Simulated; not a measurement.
# CaGeO3 (Pnma) as a reference phase

Aim: the relaxed structure and energy per atom of CaGeO3 (Pnma), a reference for formation energies.

Calculated with an electronic-structure code; plane-wave PAW DFT, PBEsol; relaxation of a reference phase for chemical potentials; PAW set soft_1.

### 1. The starting structure

Symmetry: Pnma, No. 62, orthorhombic system. Conventional cell: a = 5.269 Å, b = 7.445 Å, c = 5.261 Å, α = 90.00°, β = 90.00°, γ = 90.00°. Nearest to Ca lie 10 O at 2.35 to 2.93 Å. Ge has 6 O at 1.89 to 1.90 Å nearest. Nearest to O lie 2 Ge at 1.89 Å and 4 Ca at 2.35 to 2.93 Å. Nearest to O lie 2 Ge at 1.89 to 1.90 Å and 3 Ca at 2.35 to 2.60 Å. Farther neighbours and most contacts between anions are not listed.

### 2. Reference phase

Lattice and positions are set free, within the symmetry that the program keeps.

Input file pbesol/input.yaml:

```yaml
crystal:
  lattice:
    - [5.2688, 0.0, 0.0]
    - [0.0, 7.4452, 0.0]
    - [0.0, 0.0, 5.2607]
  atoms:
    - { symbol: Ca, position: [0.0283, 0.25, 0.9949] }
    - { symbol: Ca, position: [0.9717, 0.75, 0.0051] }
    - { symbol: Ca, position: [0.4717, 0.75, 0.4949] }
    - { symbol: Ca, position: [0.5283, 0.25, 0.5051] }
    - { symbol: Ge, position: [0.5, 0.0, 0.0] }
    - { symbol: Ge, position: [0.5, 0.5, 0.0] }
    - { symbol: Ge, position: [0.0, 0.0, 0.5] }
    - { symbol: Ge, position: [0.0, 0.5, 0.5] }
    - { symbol: O, position: [0.4916, 0.25, 0.0606] }
    - { symbol: O, position: [0.5084, 0.75, 0.9394] }
    - { symbol: O, position: [0.0084, 0.75, 0.5606] }
    - { symbol: O, position: [0.9916, 0.25, 0.4394] }
    - { symbol: O, position: [0.283, 0.032, 0.7157] }
    - { symbol: O, position: [0.717, 0.532, 0.2843] }
    - { symbol: O, position: [0.217, 0.968, 0.2157] }
    - { symbol: O, position: [0.783, 0.468, 0.7843] }
    - { symbol: O, position: [0.717, 0.968, 0.2843] }
    - { symbol: O, position: [0.283, 0.468, 0.7157] }
    - { symbol: O, position: [0.783, 0.032, 0.7843] }
    - { symbol: O, position: [0.217, 0.532, 0.2157] }
basis:
  ecutwfc: 420
  xc_grid: 2
hamiltonian:
  xc: pbesol
  pseudopotentials: { kind: paw, paw: { folder: soft_1 }, xc_functional: pbe }
kpoints:
  mp_grid: { grid: [5, 4, 5] }
scf:
  occupations: { method: fermi_dirac, width: 0.01 }
  max_iter: 150
output:
  forces: true
  stress: true
relax:
  f_tol: 0.01
  max_steps: 60
  cell: {}
checkpoint:
  write: "../pbesol.run"
  compress: false
  write_wavefunctions: false
  write_every: 100000
```

Started as:

```console
$ dft run input.yaml --threads 4 --pin off --max-ram 15073MiB --backend cpu --events-out ev --progress --plain --runs-dir out
```

Numbers of over 12 decimals in the logs are rounded to 6 here.

What it wrote:

```text
[... repeated set-up lines and file paths are left out, and long positions are rounded to six places ...]
Engine: dft, x86_64-unknown-linux-gnu
Pseudopotentials: kind: paw
Pseudopotential: Ca, paw, valence charge 10, recommended cutoff 420 eV (normal), soft_1/Ca.paw
Pseudopotential: Ge, paw, valence charge 14, recommended cutoff 420 eV (normal), soft_1/Ge.paw
Pseudopotential: O, paw, valence charge 6, recommended cutoff 420 eV (normal), soft_1/O.paw
Functional definition: PBEsol
  exchange = pbesol_x
  correlation = pbesol_c
Crystal: 20 atoms, lattice volume = 206.363 Å³
Basis set: ecut = 420 eV, 4033 PW (Γ), exchange–correlation on 72×100×72 points (8 copies of the dense FFT grid, shifted against one another)
Bands: 104, of which v1, the nominal top of the filled ones, is band 84 counted from 1 (83 counted from 0)
Symmetry: 8 space group operations
Space group: Pnma (ITA 62), of the structure as read, at distance tolerance 5.9e-5 Å
k-points: 27 of 100
Non-local potential: Ca, projectors of the file, l = 0: 3, l = 1: 2, l = 2: 2
Non-local potential: Ge, projectors of the file, l = 0: 2, l = 1: 2, l = 2: 3, l = 3: 1
Non-local potential: O, projectors of the file, l = 0: 2, l = 1: 2, l = 2: 1
PAW form: soft (Blöchl's): semilocal exchange-correlation on the pseudo side does not see the compensation charge
PAW frozen core: Ca, regenerated for the run's functional, and the local potential with it (the file was generated under x = pbe(κ = 0.804, μ = 0.219515), c = pbe(β = 0.066725))
PAW frozen core: Ge, regenerated for the run's functional, and the local potential with it (the file was generated under x = pbe(κ = 0.804, μ = 0.219515), c = pbe(β = 0.066725))
PAW frozen core: O, regenerated for the run's functional, and the local potential with it (the file was generated under x = pbe(κ = 0.804, μ = 0.219515), c = pbe(β = 0.066725))
PAW one-centre angular grid: Ca, 110 points (default); XC on 64 Gauss nodes
PAW one-centre angular grid: Ge, 590 points (default); XC on 64 Gauss nodes
PAW one-centre angular grid: O, 110 points (default); XC on 64 Gauss nodes
Initial density: superposition of atomic densities (chi_scale 0.1, normalization cell, long waves kept (reshape's long-wave potential 0.00 eV rms))
Initial wavefunctions: pseudopotential atomic-orbital guess
Functional: x = pbesol(κ = 0.804, μ = 0.123457), c = pbesol(β = 0.046)
SCF iter   1: F=—  HF=-30941.244635 eV  |F-HF|=—  |Δ(HF+E_count)|=         —  Δρ=8.91e-2  dr2=1.58e1  ethr=3.10e-3  ⟨swp⟩=7.8  Hψ=12184  notcnv=0  defer=52
preconditioner: auto → Resta (q_TF=auto, 2.636 Å⁻¹)  ε∞=4.2  [insulator: Δε(μ)=3.163 eV  Ē_g=18.266 eV  σ=0.010 eV  W_gap=1.00  n_scr=58 (ndim 8)  ℏωp=32.7 eV  f_vac=0.000  D(μ)=0.00/eV (n_scr^D=0)  ε∞_Penn≈4.2]
SCF iter   2: F=—  HF=-30936.708291 eV  |F-HF|=—  |Δ(HF+E_count)|=    4.54e0  Δρ=4.56e-2  dr2=4.02e0  ethr=3.10e-3  ⟨swp⟩=3.0  Hψ=5786  notcnv=0  defer=380
SCF iter   3: F=—  HF=-30935.469954 eV  |F-HF|=—  |Δ(HF+E_count)|=    1.24e0  Δρ=1.58e-2  dr2=3.87e-1  ethr=2.39e-3  ⟨swp⟩=4.2  Hψ=7478  notcnv=0  defer=391
SCF iter   4: F=—  HF=-30935.371305 eV  |F-HF|=—  |Δ(HF+E_count)|=   9.86e-2  Δρ=4.07e-3  dr2=2.77e-2  ethr=2.30e-4  ⟨swp⟩=3.6  Hψ=4144  notcnv=0  defer=385
SCF iter   5: F=—  HF=-30935.370030 eV  |F-HF|=—  |Δ(HF+E_count)|=   1.28e-3  Δρ=9.33e-4  dr2=1.08e-3  ethr=1.65e-5  ⟨swp⟩=4.3  Hψ=4784  notcnv=0  defer=387
SCF iter   6: F=—  HF=-30935.370202 eV  |F-HF|=—  |Δ(HF+E_count)|=   1.72e-4  Δρ=3.27e-4  dr2=1.20e-4  ethr=6.43e-7  ⟨swp⟩=2.0  Hψ=4844  notcnv=0  defer=387
SCF iter   7: F=—  HF=-30935.370105 eV  |F-HF|=—  |Δ(HF+E_count)|=   9.69e-5  Δρ=1.06e-4  dr2=1.71e-5  ethr=7.14e-8  ⟨swp⟩=2.0  Hψ=4572  notcnv=0  defer=387
SCF iter   8: F=—  HF=-30935.370266 eV  |F-HF|=—  |Δ(HF+E_count)|=   1.61e-4  Δρ=6.44e-5  dr2=6.67e-6  ethr=1.02e-8  ⟨swp⟩=2.0  Hψ=5032  notcnv=0  defer=387
SCF iter   9: F=—  HF=-30935.370265 eV  |F-HF|=—  |Δ(HF+E_count)|=   1.33e-6  Δρ=1.40e-5  dr2=3.50e-7  ethr=3.97e-9  ⟨swp⟩=2.2  Hψ=3578  notcnv=0  defer=387
SCF iter  10: F=-30935.370265 eV  HF=-30935.370265 eV  |F-HF|=4.13e-9  |Δ(HF+E_count)|=   3.20e-8  Δρ=2.94e-6  dr2=1.83e-8  ethr=5.95e-11  ⟨swp⟩=4.4  Hψ=8526  notcnv=0
SCF 1 converged in 10 iterations: F = -30935.370265 eV  dr2 = 1.83e-8
  greatest PAW one-centre occupation: 0.999 electrons in one spin orbital (limit 2), on the Ge atom at site 6 (counted from 0), in its partial waves of l = 2
relax step   1: F+E_penalty+E_count = -30935.37026467 eV  Δ(F+E_penalty+E_count) = +0.000e0 eV  max|allowed force component| = 2.636e-1 eV/Å  Δτ_max = 0.0000 Å  P = +1.527 GPa  Ω = 206.363 Å³  (10 SCF iters, dr2 threshold 1.00e-7 eV, accepted)
[... the SCF cycles and remarks between the steps are left out from here to the last step ...]
relax step   2: F+E_penalty+E_count = -30935.42683273 eV  Δ(F+E_penalty+E_count) = -5.657e-2 eV  max|allowed force component| = 1.569e-1 eV/Å  Δτ_max = 0.0248 Å  P = +0.986 GPa  Ω = 206.852 Å³  energy of the carried Pulay correction = -1.537e-3 eV  (6 SCF iters, dr2 threshold 2.00e-6 eV, accepted)
relax step   3: F+E_penalty+E_count = -30935.43056889 eV  Δ(F+E_penalty+E_count) = -3.736e-3 eV  max|allowed force component| = 3.458e-1 eV/Å  Δτ_max = 0.0752 Å  P = +0.548 GPa  Ω = 207.333 Å³  energy of the carried Pulay correction = -3.045e-3 eV  (7 SCF iters, dr2 threshold 2.00e-6 eV, accepted)
relax step   4: F+E_penalty+E_count = -30935.47973774 eV  Δ(F+E_penalty+E_count) = -4.917e-2 eV  max|allowed force component| = 1.350e-2 eV/Å  Δτ_max = 0.0278 Å  P = +0.006 GPa  Ω = 207.916 Å³  energy of the carried Pulay correction = -4.869e-3 eV  (6 SCF iters, dr2 threshold 2.00e-6 eV, accepted)
relax step   5: F+E_penalty+E_count = -30935.48001345 eV  Δ(F+E_penalty+E_count) = -2.757e-4 eV  max|allowed force component| = 3.044e-3 eV/Å  Δτ_max = 0.0032 Å  P = +0.011 GPa  Ω = 207.898 Å³  energy of the carried Pulay correction = -4.811e-3 eV  (6 SCF iters, dr2 threshold 4.77e-8 eV, accepted)
relax step   6: F+E_penalty+E_count = -30935.48529735 eV  Δ(F+E_penalty+E_count) = -5.284e-3 eV  max|allowed force component| = 2.981e-3 eV/Å  Δτ_max = 0.0000 Å  P = +0.050 GPa  Ω = 207.898 Å³  stress off target by 1.01e-1 GPa  SCF on the basis re-selected at this cell (its energy is not comparable with the rows above)  (5 SCF iters)
relax step   7: F+E_penalty+E_count = -30935.48515892 eV  Δ(F+E_penalty+E_count) = +1.384e-4 eV  max|allowed force component| = 3.593e-4 eV/Å  Δτ_max = 0.0010 Å  P = +0.002 GPa  Ω = 207.954 Å³  energy of the carried Pulay correction = -1.755e-4 eV  (5 SCF iters, dr2 threshold 2.55e-8 eV, accepted)
iter 1 solved again at ethr=1.30e-7 eV; its pass at ethr=3.10e-3 eV (dr2=2.18e-4 eV) is discarded
SCF iter   1: F=—  HF=-30935.484736 eV  |F-HF|=—  |Δ(HF+E_count)|=         —  Δρ=2.15e-5  dr2=5.24e-8  ethr=1.30e-7  ⟨swp⟩=5.3  Hψ=20278  notcnv=0
eigensolver tolerance schedule: the retry pair's looser diagonalisation over-reported the residual by 4168.53 of it (diagonalisation noise at 0.21 of the residual, at the tolerance the schedule requests for it); [...]
SCF iter   2: F=—  HF=-30935.485252 eV  |F-HF|=—  |Δ(HF+E_count)|=   5.16e-4  Δρ=1.09e-5  dr2=1.86e-8  ethr=3.12e-11  ⟨swp⟩=3.1  Hψ=6576  notcnv=0
SCF iter   3: F=—  HF=-30935.485252 eV  |F-HF|=—  |Δ(HF+E_count)|=   5.00e-7  Δρ=6.19e-6  dr2=3.14e-9  ethr=1.10e-11  ⟨swp⟩=2.0  Hψ=3879  notcnv=0
SCF iter   4: F=—  HF=-30935.485253 eV  |F-HF|=—  |Δ(HF+E_count)|=   2.50e-7  Δρ=8.66e-7  dr2=2.40e-10  ethr=1.87e-12  ⟨swp⟩=2.1  Hψ=4251  notcnv=0
SCF iter   5: F=-30935.485253 eV  HF=-30935.485253 eV  |F-HF|=1.82e-11  |Δ(HF+E_count)|=   4.37e-9  Δρ=2.01e-7  dr2=5.50e-11  ethr=1.00e-12  ⟨swp⟩=4.0  Hψ=8374  notcnv=0
SCF 8 converged in 5 iterations: F = -30935.485253 eV  dr2 = 5.50e-11
relax step   8: F+E_penalty+E_count = -30935.48525258 eV  Δ(F+E_penalty+E_count) = -9.366e-5 eV  max|allowed force component| = 3.642e-4 eV/Å  Δτ_max = 0.0000 Å  P = +0.003 GPa  Ω = 207.954 Å³  stress off target by 5.44e-3 GPa  SCF on the basis re-selected at this cell (its energy is not comparable with the rows above)  (5 SCF iters)
basis re-selected at this cell: Δ(F+E_penalty+E_count) = -9.366e-5 eV, ΔP = +0.001 GPa vs the last step (what re-selecting the basis moved, of the pressure what is left beyond the Pulay correction that the steps carried, after the strain that the cell walked [...]
SCF converged after 5 iterations
Free energy (F): -30935.485253 eV
Harris-Foulkes:  -30935.485253 eV  (|F-HF|=1.82e-11)
Internal energy: -30935.485253 eV  (E = F + TS)
E sigma→0 (E₀):  -30935.485253 eV
Fermi energy:    10.755449 eV
--- Per-component energies (eV) ---
  E_band       = -676.895922
  E_kinetic    = 3435.046292
  E_local      = -13580.880913  (includes V_loc(G=0)·N_el)
  E_nonlocal   = 1911.977949
  E_hartree    = 5799.308058
  E_xc         = -1644.286329
  E_vxc        = -1990.977760  (∫ρ·V_xc dr)
  E_paw        = -13192.481654  (= ΣΔE_a)
  E_vpaw       = -2050.686810  (= ΣTr[D̂ρ^β])
  E_aug_tail   = 0.009379  (compensation charges beyond the density's cutoff)
  E_ewald      = -13668.748420
  E_core_change = 4.570384  (= ΣΔE_core)
  E_smearing   = -0.000000  (= −TS)
  E_closure    = 0.000000  (closes the sum)
  Σ components = -30935.485253   (vs F -30935.485253, Δ=0.00e0)
--- Forces (eV/Å), atoms counted from 1 ---
  atom   1  Ca    -0.00030699    -0.00000000     0.00015631
  atom   2  Ca     0.00030699     0.00000000    -0.00015631
  atom   3  Ca     0.00030699    -0.00000000     0.00015631
  atom   4  Ca    -0.00030699     0.00000000    -0.00015631
  atom   5  Ge     0.00000000     0.00000000    -0.00000000
  atom   6  Ge     0.00000000     0.00000000    -0.00000000
  atom   7  Ge     0.00000000    -0.00000000     0.00000000
  atom   8  Ge     0.00000000    -0.00000000     0.00000000
  atom   9  O     -0.00023834    -0.00000000     0.00007556
  atom  10  O      0.00023834    -0.00000000    -0.00007556
  atom  11  O      0.00023834    -0.00000000     0.00007556
  atom  12  O     -0.00023834     0.00000000    -0.00007556
  atom  13  O     -0.00002770     0.00036420     0.00026138
  atom  14  O      0.00002770     0.00036420    -0.00026138
  atom  15  O      0.00002770    -0.00036420     0.00026138
  atom  16  O     -0.00002770    -0.00036420    -0.00026138
  atom  17  O      0.00002770    -0.00036420    -0.00026138
  atom  18  O     -0.00002770    -0.00036420     0.00026138
  atom  19  O     -0.00002770     0.00036420    -0.00026138
  atom  20  O      0.00002770     0.00036420     0.00026138
  max |Σ_I F_I| component: 1.41e-18 eV/Å
--- Stress (GPa, compression-positive) ---
        0.005438      -0.000000      -0.000000
       -0.000000      -0.000452       0.000000
       -0.000000       0.000000       0.003055
  P = ⅓ Tr σ = 0.0027 GPa (0.027 kbar)
--- Relaxed structure (6 steps of the walk, 6 accepted, 2 SCFs on fresh bases) ---
  F+E_penalty+E_count = -30935.48525258 eV   max|allowed force component| = 3.642e-4 eV/Å   (the final SCF, on the basis selected at the relaxed cell)
  cell:  # Å, volume = 207.9542 Å³
    - [5.304481, 0.0, 0.0]
    - [0.0, 7.453930, 0.0]
    - [0.0, 0.0, 5.259438]
  atoms:
    - { symbol: Ca, position: [0.040892, 0.25, 0.991255] }
    - { symbol: Ca, position: [0.959108, 0.750000, 0.008745] }
    - { symbol: Ca, position: [0.459108, 0.750000, 0.491255] }
    - { symbol: Ca, position: [0.540892, 0.25, 0.508745] }
    - { symbol: Ge, position: [0.500000, 0.0, -1.154130090276736e-19] }
    - { symbol: Ge, position: [0.500000, 0.5, -1.154130090276736e-19] }
    - { symbol: Ge, position: [-2.51048939119404e-19, 0.0, 0.5] }
    - { symbol: Ge, position: [-2.510489391194039e-19, 0.5, 0.5] }
    - { symbol: O, position: [0.484900, 0.25, 0.073799] }
    - { symbol: O, position: [0.515100, 0.750000, 0.926201] }
    - { symbol: O, position: [0.015100, 0.750000, 0.573799] }
    - { symbol: O, position: [0.984900, 0.25, 0.426201] }
    - { symbol: O, position: [0.288376, 0.038436, 0.710356] }
    - { symbol: O, position: [0.711624, 0.538436, 0.289644] }
    - { symbol: O, position: [0.211624, 0.961564, 0.210356] }
    - { symbol: O, position: [0.788376, 0.461564, 0.789644] }
    - { symbol: O, position: [0.711624, 0.961564, 0.289644] }
    - { symbol: O, position: [0.288376, 0.461564, 0.710356] }
    - { symbol: O, position: [0.788376, 0.038436, 0.789644] }
    - { symbol: O, position: [0.211624, 0.538436, 0.210356] }
```

Elapsed: 19 s, on 4 threads of AMD EPYC 9R45, shared host; peak memory 1.1 GiB; 74 s of CPU time.

Step by step:

| step | energy less that of the first step (eV) | largest force component (eV/Å) | pressure (GPa) | volume (Å³) |
| --- | --- | --- | --- | --- |
| 1 | 0.0000 | 0.2636 | 1.53 | 206.36 |
| 2 | -0.0566 | 0.1569 | 0.99 | 206.85 |
| 3 | -0.0603 | 0.3458 | 0.55 | 207.33 |
| 4 | -0.1095 | 0.0135 | 0.01 | 207.92 |
| 5 | -0.1097 | 0.0030 | 0.01 | 207.90 |
| 6 | -0.1150 | 0.0030 | 0.05 | 207.90 |
| 7 | -0.1149 | 0.0004 | 0.00 | 207.95 |
| 8* | -0.1150 | 0.0004 | 0.00 | 207.95 |

Relaxation steps marked * repeat the geometry before them on a plane-wave basis chosen anew for their cell, so energy and pressure can jump there. The log counts 2 steps on a newly chosen plane-wave basis, not all of them marked here; energy and pressure can jump at such steps.

The run keeps the 8 symmetry operations that it works with, so distortions that break them were not tested.

| conventional cell, symmetrised | before | after | change |
| --- | --- | --- | --- |
| a (Å) | 5.269 | 5.304 | +0.7 % |
| b (Å) | 7.445 | 7.454 | +0.1 % |
| c (Å) | 5.261 | 5.259 | -0.0 % |
| volume (Å³/atom) | 10.32 | 10.40 | +0.8 % |

The atoms that moved most (Å, as changes of fractional coordinates times the final cell):

| atom | dx | dy | dz | length |
| --- | --- | --- | --- | --- |
| O12 | -0.036 | 0.000 | -0.069 | 0.078 |
| O10 | 0.036 | 0.000 | -0.069 | 0.078 |
| O11 | 0.036 | 0.000 | 0.069 | 0.078 |
| O9 | -0.036 | 0.000 | 0.069 | 0.078 |
| Ca3 | -0.067 | 0.000 | -0.019 | 0.069 |
| Ca4 | 0.067 | 0.000 | 0.019 | 0.069 |
| Ca1 | 0.067 | 0.000 | -0.019 | 0.069 |
| Ca2 | -0.067 | 0.000 | 0.019 | 0.069 |

The relaxed structure:

```xyz
20
Lattice="5.3045 0.0000 0.0000 0.0000 7.4539 0.0000 0.0000 0.0000 5.2594" Properties=species:S:1:pos:R:3 pbc="T T T"
Ca    0.2169    1.8635    5.2134
Ca    5.0876    5.5904    0.0460
Ca    2.4353    5.5904    2.5837
Ca    2.8692    1.8635    2.6757
Ge    2.6522    0.0000    0.0000
Ge    2.6522    3.7270    0.0000
Ge    0.0000    0.0000    2.6297
Ge    0.0000    3.7270    2.6297
O     2.5721    1.8635    0.3881
O     2.7323    5.5904    4.8713
O     0.0801    5.5904    3.0179
O     5.2244    1.8635    2.2416
O     1.5297    0.2865    3.7361
O     3.7748    4.0135    1.5234
O     1.1226    7.1674    1.1064
O     4.1819    3.4405    4.1531
O     3.7748    7.1674    1.5234
O     1.5297    3.4405    3.7361
O     4.1819    0.2865    4.1531
O     1.1226    4.0135    1.1064
```

Numbers from this step:

```
energy per atom on the program's zero : -1546.7743 eV
```

The relaxation ends with a largest force component of 3.6e-4 eV/Å and a pressure of 0.00 GPa.

### 3. Outcome

- formation energy from Ca (fcc), Ge (diamond) and O (O2 molecule): -2.352 eV/atom
- volume per atom, start and end: 10.32 and 10.40 Å³
- cell vectors at the end, lengths: 5.304, 7.454, 5.259 Å

The cell grew by 0.8 % in volume. From the first step to the last the energy fell by 0.115 eV, across changes of basis, and the largest move was 0.08 Å (O10 and 3 other atoms alike). The energy per atom is on the program's own zero and has a meaning only in differences between runs alike.

[Logs are printed without paths, hosts, clocks, repeated set-up lines and the standing remarks that a program may print on its own settings, such as how far it seeks lower states.]

[Elemental Th, Pa, Ac and Ra were run at their measured lattice, without relaxation.]

[Hosts, paths, dates, database ids (printed as entryN), source tags and the programs' standing remarks are cut or masked in the printed files.]
